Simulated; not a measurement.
**Band gap of InSe (layers cut from the bulk crystal) from density functionals to GW**

What gap does each level of theory give for InSe (layers cut from the bulk crystal), and in what time?

Calculated with an electronic-structure code; density functionals, hybrids and G0W0, plane waves, PAW.

## 1. Starting point

The cell holds 8 atoms: 4 Se and 4 In. Cell: a = 4.033 Å, b = 4.033 Å, c = 50.600 Å, α = 90.0°, β = 90.0°, γ = 120.0°. It derives from InSe. Regions: layer 1, 4 atoms (2 Se and 2 In); layer 2, 4 atoms (2 Se and 2 In). Vacuum lies along c.

The structure was relaxed with PBE-D3(BJ). In the band run's own cell and settings the largest force is 0.08 eV/Å. The runs that relaxed it are not among those shown. The default PAW set here is soft_2. Its files were made with PBE. The Coulomb interaction is cut off across the vacuum.

## 2. PBE on the 6×6×1 mesh

Levels along a band path and on the mesh show where this functional puts the band edges.

This step: DFT, PBE, plane waves, PAW.

The input, input.yaml:

```yaml
crystal:
  lattice:
    - [4.0332661517, 0.0, 0.0]
    - [-2.0166330758, 3.4929109476, 0.0]
    - [0.0, 0.0, 50.6]
  atoms:
    - { symbol: Se, position: [0.3333333333, 0.6666666667, 0.3646777383] }
    - { symbol: In, position: [0.6666666667, 0.3333333333, 0.3901887342] }
    - { symbol: In, position: [0.6666666667, 0.3333333333, 0.4454208876] }
    - { symbol: Se, position: [0.3333333333, 0.6666666667, 0.4708554273] }
    - { symbol: Se, position: [0.6666666667, 0.3333333333, 0.5291778991] }
    - { symbol: In, position: [0.0, 0.0, 0.5545785117] }
    - { symbol: In, position: [0.0, 0.0, 0.6098095269] }
    - { symbol: Se, position: [0.6666666667, 0.3333333333, 0.6353222617] }
  periodic: [true, true, false]
kpoints:
  mp_grid: { grid: [6, 6, 1] }
  band_path:
    path:
      - [0, 0, 0]
      - [0.5, 0, 0]
      - [0.3333333333333, 0.3333333333333, 0]
      - [0, 0, 0]
    npoints: 10
hamiltonian:
  xc: pbe
scf:
  occupations: { method: fermi_dirac, width: 0.02 }
  n_extra_bands: 6
output:
  eigenvalues: true
  forces: true
  stress: true
  write_density: true
  write_potential: true
  elf: true
  volumetric_format: npy
```

Run with:

```bash
> dft run input.yaml --threads 3 --pin off --max-ram 92160MiB --backend cuda --events-out ev --progress --plain --runs-dir out --devices 1 --max-vram 13GiB
```

Numbers of over 12 decimals in the logs are rounded to 6 here.

The program printed:

```text
scf.n_extra_bands = 6 over 58 filled bands (N_el = 116.0): the run solves 64 bands
GPUs: using 1 of 1 available (devices: 1).
Engine: dft, x86_64-unknown-linux-gnu
Pseudopotentials: kind: paw
Pseudopotential: Se, paw, valence charge 16, recommended cutoff 420 eV (normal), Se.paw
Pseudopotential: In, paw, valence charge 13, recommended cutoff 420 eV (normal), In.paw
Functional definition: PBE
  parameter kappa = 0.804
  parameter beta = 0.066725
  exchange = pbe_x(kappa = kappa, mu = beta*pi^2/3)
  correlation = pbe_c(beta = beta)
device memory: the entry about to start is reckoned to put 6.7 GiB on a device that reports 54.7 GiB free (of which the cap on the GPU budget leaves the run 13.0 GiB)
GPU FFT provider: cuFFT
GPU libraries: cuBLAS 13.8.2, cuFFT 12.4.0, cuSOLVER 12.3.4
Crystal: 8 atoms, lattice volume = 712.845 Å³
Basis set: ecut = 420 eV, 13993 PW (Γ), exchange–correlation on 54×54×720 points (8 copies of the dense FFT grid, shifted against one another)
Bands: 64, of which v1, the nominal top of the filled ones, is band 58 counted from 1 (57 counted from 0)
Symmetry: 6 space group operations
Space group: P3m1 (ITA 156), of the structure as read, at distance tolerance 8.9e-5 Å
k-points: 7 of 36 (time reversal used)
Non-local potential: Se, projectors of the file, l = 0: 2, l = 1: 2, l = 2: 3, l = 3: 1
Non-local potential: In, projectors of the file, l = 0: 2, l = 1: 2, l = 2: 2, l = 3: 2
PAW form: soft (Blöchl's): semilocal exchange-correlation on the pseudo side does not see the compensation charge
PAW one-centre angular grid: Se, 590 points (default); XC on 64 Gauss nodes
PAW one-centre angular grid: In, 590 points (default); XC on 64 Gauss nodes
Initial density: superposition of atomic densities (neutral atoms: chi_scale 0, normalization atom), corrected by the library's trained network
Initial wavefunctions: pseudopotential atomic-orbital guess
GPU buffer pool allocated for 262440 grid points (all kernels)
GPU transforms: local potential and band sums: pruned to the plane-wave sphere, on 27×27×360
Functional: x = pbe(κ = 0.804, μ = 0.219515), c = pbe(β = 0.066725)
SCF iter   1: F=—  HF=-44271.810454 eV  |F-HF|=—  |Δ(HF+E_count)|=         —  Δρ=1.18e-3  dr2=7.25e-2  ethr=1.77e-3  ⟨swp⟩=10.0  Hψ=2248  notcnv=0
preconditioner: auto → Resta (q_TF=auto, 2.016 Å⁻¹)  ε∞=1.9  [insulator: Δε(μ)=1.087 eV  Ē_g=12.697 eV  σ=0.020 eV  W_gap=1.00  n_scr=122 (ndim 8)  ℏωp=12.1 eV  f_vac=0.664  D(μ)=0.00/eV (n_scr^D=0)  ε∞_Penn≈1.9  vacuum switching on, ρ_ref=1.2e-2 e/Å³]
SCF iter   2: F=—  HF=-44271.817029 eV  |F-HF|=—  |Δ(HF+E_count)|=   6.57e-3  Δρ=1.26e-3  dr2=1.65e-1  ethr=6.25e-5  ⟨swp⟩=4.0  Hψ=946  notcnv=0  defer=13
SCF iter   3: F=—  HF=-44271.800797 eV  |F-HF|=—  |Δ(HF+E_count)|=   1.62e-2  Δρ=3.38e-4  dr2=3.86e-3  ethr=6.25e-5  ⟨swp⟩=3.4  Hψ=551  notcnv=0  defer=13
SCF iter   4: F=—  HF=-44271.800582 eV  |F-HF|=—  |Δ(HF+E_count)|=   2.15e-4  Δρ=1.76e-4  dr2=3.76e-4  ethr=3.33e-6  ⟨swp⟩=3.0  Hψ=793  notcnv=0  defer=13
SCF iter   5: F=—  HF=-44271.800876 eV  |F-HF|=—  |Δ(HF+E_count)|=   2.94e-4  Δρ=7.03e-5  dr2=1.27e-4  ethr=3.24e-7  ⟨swp⟩=2.6  Hψ=751  notcnv=0  defer=13
SCF iter   6: F=—  HF=-44271.800723 eV  |F-HF|=—  |Δ(HF+E_count)|=   1.53e-4  Δρ=4.89e-5  dr2=1.97e-4  ethr=1.10e-7  ⟨swp⟩=2.7  Hψ=645  notcnv=0  defer=13
SCF iter   7: F=—  HF=-44271.800859 eV  |F-HF|=—  |Δ(HF+E_count)|=   1.36e-4  Δρ=1.20e-5  dr2=1.31e-6  ethr=1.10e-7  ⟨swp⟩=2.0  Hψ=500  notcnv=0  defer=13
SCF iter   8: F=—  HF=-44271.801271 eV  |F-HF|=—  |Δ(HF+E_count)|=   4.12e-4  Δρ=8.68e-6  dr2=5.36e-7  ethr=1.13e-9  ⟨swp⟩=3.1  Hψ=945  notcnv=0  defer=13
SCF iter   9: F=—  HF=-44271.801271 eV  |F-HF|=—  |Δ(HF+E_count)|=   5.21e-7  Δρ=4.63e-6  dr2=3.13e-7  ethr=4.62e-10  ⟨swp⟩=2.3  Hψ=764  notcnv=0  defer=13
SCF iter  10: F=-44271.801271 eV  HF=-44271.801271 eV  |F-HF|=6.69e-8  |Δ(HF+E_count)|=   1.56e-8  Δρ=2.57e-6  dr2=8.63e-8  ethr=8.62e-11  ⟨swp⟩=20.3  Hψ=4509  notcnv=0
SCF 1 converged in 10 iterations: F = -44271.801271 eV  dr2 = 8.63e-8
[...]
device memory: the entry about to start is reckoned to put 4.8 GiB on a device that reports 49.8 GiB free (of which the cap on the GPU budget leaves the run 13.0 GiB)
NSCF: frozen V_eff on 31 k-points
SCF converged after 10 iterations
Free energy (F): -44271.801271 eV
Harris-Foulkes:  -44271.801271 eV  (|F-HF|=6.69e-8)
Internal energy: -44271.801271 eV  (E = F + TS)
E sigma→0 (E₀):  -44271.801271 eV
Fermi energy:    -5.117683 eV
--- Per-component energies (eV) ---
  E_band       = -3271.835352
  E_kinetic    = 1444.194196
  E_local      = -637635.848380  (includes V_loc(G=0)·N_el)
  E_nonlocal   = -914.110707
  E_hartree    = 317480.381246
  E_xc         = -1276.810510
  E_vxc        = -788.111586  (∫ρ·V_xc dr)
  E_paw        = -24265.531205  (= ΣΔE_a)
  E_vpaw       = -338.660809  (= ΣTr[D̂ρ^β])
  E_aug_tail   = -0.002302  (compensation charges beyond the density's cutoff)
  E_ewald      = 300895.926391
  E_smearing   = -0.000000  (= −TS)
  E_closure    = 0.000000  (closes the sum)
  Σ components = -44271.801271   (vs F -44271.801271, Δ=0.00e0)
--- Forces (eV/Å), atoms counted from 1 ---
  atom   1  Se     0.00000000    -0.00000000    -0.07637330
  atom   2  In    -0.00000000     0.00000000    -0.06627218
  atom   3  In    -0.00000000     0.00000000    -0.00400183
  atom   4  Se     0.00000000    -0.00000000    -0.02337283
  atom   5  Se     0.00000000    -0.00000000     0.01975420
  atom   6  In    -0.00000000     0.00000000     0.00766969
  atom   7  In    -0.00000000     0.00000000     0.06609643
  atom   8  Se     0.00000000     0.00000000     0.07649525
  max |Σ_I F_I| component: 4.57e-6 eV/Å
--- 2D stress c σ (N/m, compression-positive) ---
        2.537037      -0.000000       0.000000
       -0.000000       2.537037       0.000000
        0.000000       0.000000       0.000000
  P = ½ c Tr σ = 2.5370 N/m
--- Band table (eV; the first three rows and the last of 7) ---
  k-point 0: bands = [... 54 lower, -6.4078, -6.3560, -6.3560, -5.6916, -4.5949, -3.8822, -3.1677, -3.0948, ... 2 higher]
  k-point 1: bands = [... 54 lower, -6.6898, -6.6010, -6.1434, -5.6779, -3.5630, -3.3198, -2.5210, -2.4395, ... 2 higher]
  k-point 2: bands = [... 54 lower, -7.1650, -7.0431, -6.4198, -6.2627, -3.6529, -3.5204, -3.3305, -3.1618, ... 2 higher]
  k-point 6: bands = [... 54 lower, -7.3822, -7.2604, -7.0697, -6.9051, -3.4912, -3.4041, -2.9004, -2.8606, ... 2 higher]
```

Elapsed: 7.1 s, on 1 × NVIDIA H100 80GB HBM3 (shared by 6 runs) with 3 threads of AMD EPYC 7R13 (Zen 3), shared host; peak memory 1.3 GiB.

In the SCF lines HF is the Harris–Foulkes energy and dr2 the Hartree energy of the density residual, in eV; the loop may stop once dr2 is under the threshold and the program's other checks hold. Hψ counts applications of the Hamiltonian.

This step gave:

```yaml
filled_bands: 58
gap: 1.031 eV
valence_top_at: k = (0.067, 0.067, 0.000)
conduction_bottom_at: Γ
least_direct_gap: 1.097 eV
cell_height: 50.60 Å
thickness_between_outer_atoms: 13.69 Å
ionisation_potential_top_face: 5.627 eV
electron_affinity_top_face: 4.597 eV
```

Over mesh and path the gap is 1.031 eV, from k = (0.067, 0.067, 0.000) to k = Γ. The least direct gap found is 1.097 eV, at k = Γ. On the 6×6×1 mesh alone the same run gives 1.083 eV, so that mesh misses an edge of PBE: 1.083 − 1.031 = +0.052 eV.

## 3. PBE+SOC on the 6×6×1 mesh

This run has two-component orbitals with spin-orbit coupling.

This step: DFT, PBE with spin-orbit coupling, plane waves, PAW.

input.yaml, the sections that differ from step 2:

```yaml
kpoints:
  mp_grid: { grid: [6, 6, 1] }
  band_path:
    path:
      - [0.0, 0.0, 0.0]
      - [0.5, 0.0, 0.0]
      - [0.3333333333, 0.3333333333, 0.0]
      - [0.0666666667, 0.0666666667, 0.0]
    npoints: 1
scf:
  occupations: { method: fermi_dirac, width: 0.02 }
  n_extra_bands: 12
magnetization:
  noncollinear: true
  spin_orbit: true
output:
  eigenvalues: true
  forces: true
  stress: true
# crystal, hamiltonian: as in step 2
```

The program printed:

```text
[...]
GPUs: using 1 of 1 available (devices: 1).
[...]
non-collinear run that drives no moment, with spin-orbit: no starting moment large enough to seed its density (crystal.atoms[].spin), no starting occupations that ask for one, no magnetisation constraint and no magnetic field, so the semilocal B_xc is pinned to zero
[...]
GPU FFT provider: cuFFT
GPU libraries: cuBLAS 13.8.2, cuFFT 12.4.0, cuSOLVER 12.3.4
Crystal: 8 atoms, lattice volume = 712.845 Å³
Basis set: ecut = 420 eV, 13993 PW (Γ), exchange–correlation on 54×54×720 points (8 copies of the dense FFT grid, shifted against one another)
Bands: 128, of which v1, the nominal top of the filled ones, is band 116 counted from 1 (115 counted from 0)
Symmetry: 6 space group operations + 6 with time reversal
[...]
k-points: 7 of 36 (time reversal used)
[...]
atom   4  Se     0.00000000    -0.00000000    -0.02701376
  atom   5  Se     0.00000000    -0.00000000     0.02342673
  atom   6  In    -0.00000000     0.00000000     0.01295822
  atom   7  In    -0.00000000    -0.00000000     0.06051372
  atom   8  Se     0.00000000     0.00000000     0.07303553
  max |Σ_I F_I| component: 2.32e-5 eV/Å
--- 2D stress c σ (N/m, compression-positive) ---
        2.490509      -0.000000       0.000000
       -0.000000       2.490509       0.000000
        0.000000       0.000000       0.000000
  P = ½ c Tr σ = 2.4905 N/m
--- Band table (eV; the first three rows and the last of 7) ---
  k-point 0: bands = [... 112 lower, -6.2098, -6.2098, -5.6487, -5.6487, -4.5855, -4.5855, -3.8749, -3.8749, ... 8 higher]
  k-point 1: bands = [... 112 lower, -6.1151, -6.1133, -5.6609, -5.6555, -3.5544, -3.5540, -3.3156, -3.3110, ... 8 higher]
  k-point 2: bands = [... 112 lower, -6.4046, -6.3979, -6.2483, -6.2427, -3.6597, -3.6446, -3.5199, -3.5074, ... 8 higher]
  k-point 6: bands = [... 112 lower, -7.1150, -7.0185, -6.9340, -6.8708, -3.5035, -3.4669, -3.4066, -3.3884, ... 8 higher]
[key lines of the parts left out:]
SCF converged after 13 iterations
Magnetization: |M| = 0.0000 μB,  M = (+0.0000, +0.0000, +0.0000) μB
Free energy (F): -44280.148875 eV
Fermi energy:    -5.101458 eV
```

It took 8.9 s on 1 × NVIDIA H100 80GB HBM3 (shared by 6 runs) with 3 threads; peak memory 1.4 GiB.

Numbers from this step:

```yaml
gap: 1.014 eV
valence_top_at: k = (0.067, 0.067, 0.000)
conduction_bottom_at: Γ
least_direct_gap: 1.063 eV
cell_height: 50.60 Å
thickness_between_outer_atoms: 13.69 Å
ionisation_potential_top_face: 5.601 eV
electron_affinity_top_face: 4.587 eV
```

Over mesh and listed points the gap is 1.014 eV, from k = (0.067, 0.067, 0.000) to k = Γ. The least direct gap found is 1.063 eV, at k = Γ. On the 6×6×1 mesh alone the same run gives 1.063 eV, so that mesh misses an edge of PBE+SOC: 1.063 − 1.014 = +0.049 eV. PBE+SOC against PBE: 1.014 − 1.031 = −0.017 eV, with the same mesh, set of files (read in its fully relativistic form for the spin-orbit run) and cutoff, and both edges at the same k points. The spin-orbit run sees mesh and listed points alone, so its gap is an upper bound: the coupling can move an edge off these points, the more so as this crystal has no centre of inversion, and the change over the zone, its sign included where it is small, is not known.

## 4. HSE06 on the 6×6×1 mesh

HSE06 mixes in a quarter of exact exchange at short range.

This step: DFT, HSE06, plane waves, PAW.

Changes to input.yaml since step 3:

```diff
@@ -25,12 +25,7 @@
 hamiltonian:
-  xc: pbe
+  xc: hse06
 scf:
-  occupations: { method: fermi_dirac, width: 0.02 }
-  n_extra_bands: 12
-magnetization:
-  noncollinear: true
-  spin_orbit: true
+  occupations: { method: fixed }
+  n_extra_bands: 6
 output:
   eigenvalues: true
-  forces: true
-  stress: true
```

The program printed:

```text
[...]
GPUs: using 1 of 1 available (devices: 1).
[...]
davidson cushion auto → on  (no smearing: the cushion is to keep the highest requested band from converging to the state above it; pin scf.eigensolver.cushion to override)
[...]
GPU FFT provider: cuFFT
GPU libraries: cuBLAS 13.8.2, cuFFT 12.4.0, cuSOLVER 12.3.4
Crystal: 8 atoms, lattice volume = 712.845 Å³
Basis set: ecut = 420 eV, 13993 PW (Γ)
[...]
k-point 0: bands = [... 54 lower, -6.9727, -6.9727, -6.9678, -6.1691, -4.3768, -3.6792, -2.9032, -2.8137, ... 2 higher]
  k-point 1: bands = [... 54 lower, -7.3396, -7.2401, -6.7018, -6.1996, -3.2990, -3.0417, -2.2720, -2.1685, ... 2 higher]
  k-point 2: bands = [... 54 lower, -7.8604, -7.7253, -6.9929, -6.8269, -3.5190, -3.2919, -3.1225, -2.9076, ... 2 higher]
  k-point 6: bands = [... 54 lower, -8.1085, -7.9866, -7.6800, -7.5242, -3.4219, -3.3493, -2.5684, -2.5410, ... 2 higher]
  the weakly bound empty levels are not read free of the cell's end (exact_exchange)
[key lines of the parts left out:]
Free energy (F): -44293.854657 eV
Fermi energy:    -6.169122 eV
```

The job ended after 76 s (1 × NVIDIA H100 80GB HBM3 (shared by 6 runs) with 3 threads; peak memory 2.5 GiB; 2 min of CPU time).

This step gave:

* gap: 1.758 eV
* valence top at: k = (0.067, 0.067, 0.000)
* conduction bottom at: Γ
* least direct gap: 1.792 eV
* ionisation potential (top face): 6.136 eV
* electron affinity (top face): 4.378 eV
* exact-exchange fraction: 0.25

Over mesh and listed points the gap is 1.758 eV, from k = (0.067, 0.067, 0.000) to k = Γ. The least direct gap found is 1.792 eV, at k = Γ. On the 6×6×1 mesh alone the same run gives 1.792 eV, so that mesh misses an edge of HSE06: 1.792 − 1.758 = +0.034 eV. HSE06 against PBE: 1.758 − 1.031 = +0.727 eV, with the same mesh, files and cutoff, and both edges at the same k points.

(Part 1 of 2 ends here.)

[Paths, hosts, dates, memory and timing lines, banners, echoed tables and standing remarks are left out of the program output.]

[Logs are printed without paths, hosts, clocks, repeated set-up lines and the standing remarks that a program may print on its own settings, such as how far it seeks lower states.]

[Runs of the session that timed out or met a known fault of the program may be left out.]

[Cells called generated may have been cut or substituted from an entry of the Crystallography Open Database or the Materials Project.]

[Hosts, paths, dates, database ids (printed as entryN), source tags and the programs' standing remarks are cut or masked in the printed files.]
